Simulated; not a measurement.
# MoSe2 (P6_3/mmc): least direct gap against volume

The cell of MoSe2 (P6_3/mmc) is scaled evenly and the response computed anew at each volume, on one mesh. The atoms keep their fractional positions.

The structure is hexagonal, space group P6_3/mmc (No. 194). The conventional cell has a = 3.288 Å, b = 3.288 Å, c = 12.900 Å, α = 90.00°, β = 90.00°, γ = 120.00°. Around Mo on site c lie 6 Se at 2.49 Å. Se on site f has 3 Mo at 2.49 Å as nearest neighbours.

Method: PBE, independent particles, k-mesh 9×9×2 with interpolation inside its cells, Gaussian parameter 0.1 eV.

Launch of the response step: `dft run input.yaml --threads 4 --pin off --max-ram 8192MiB --backend cpu --events-out ev --progress --plain --runs-dir out`. The series took 20.3 min in all, on 4 threads of Intel(R) Xeon(R) Processor @ 2.50GHz (Skylake/Cascade Lake) (shared host).

| V/V₀ | V (Å³, primitive cell) | least direct gap (eV) |
| --- | --- | --- |
| 0.94 | 113.53 | 1.4932 |
| 0.96 | 115.95 | 1.4528 |
| 0.98 | 118.36 | 1.4141 |
| 1.00 | 120.78 | 1.3770 |
| 1.02 | 123.19 | 1.3414 |
| 1.04 | 125.61 | 1.3071 |
| 1.06 | 128.02 | ? |

For small changes the quantity should be close to linear in ln V.

Working, on the rows shown:

| x = ln(V/V₀) | y = least direct gap |
| --- | --- |
| -0.0618754 | 1.4932 |
| -0.040822 | 1.4528 |
| -0.0202027 | 1.4141 |
| 0 | 1.377 |
| 0.0198026 | 1.3414 |
| 0.0392207 | 1.3071 |

Means: x̄ = -0.010646, ȳ = 1.3976. Σ(x − x̄)(y − ȳ) = -0.01316, Σ(x − x̄)² = 0.007154. Slope = -0.01316 / 0.007154 = -1.84; intercept = ȳ − slope · x̄ = 1.378. The line misses the rows shown by at most 0.0013 eV.

Problem. Predict the last column of the withheld row from the fit.

Solution. At x = 0.058269 the line gives y = 1.2708 eV. The run gave 1.2742 eV, so the extrapolation is off by 0.0034 eV, 1.6 % of the range in the table.

Between the rows on either side of x = 0 the slope is (1.3414 − 1.4141) / (0.019803 − (-0.020203)) = -1.817. That is a volume deformation potential of -1.8 eV: the least direct gap on this mesh widens by 18 meV for each per cent of compression. The cell comes from an older database entry, whose edges can be off by a per cent or so. PBE gaps are as a rule too small. Spin-orbit coupling is left out.
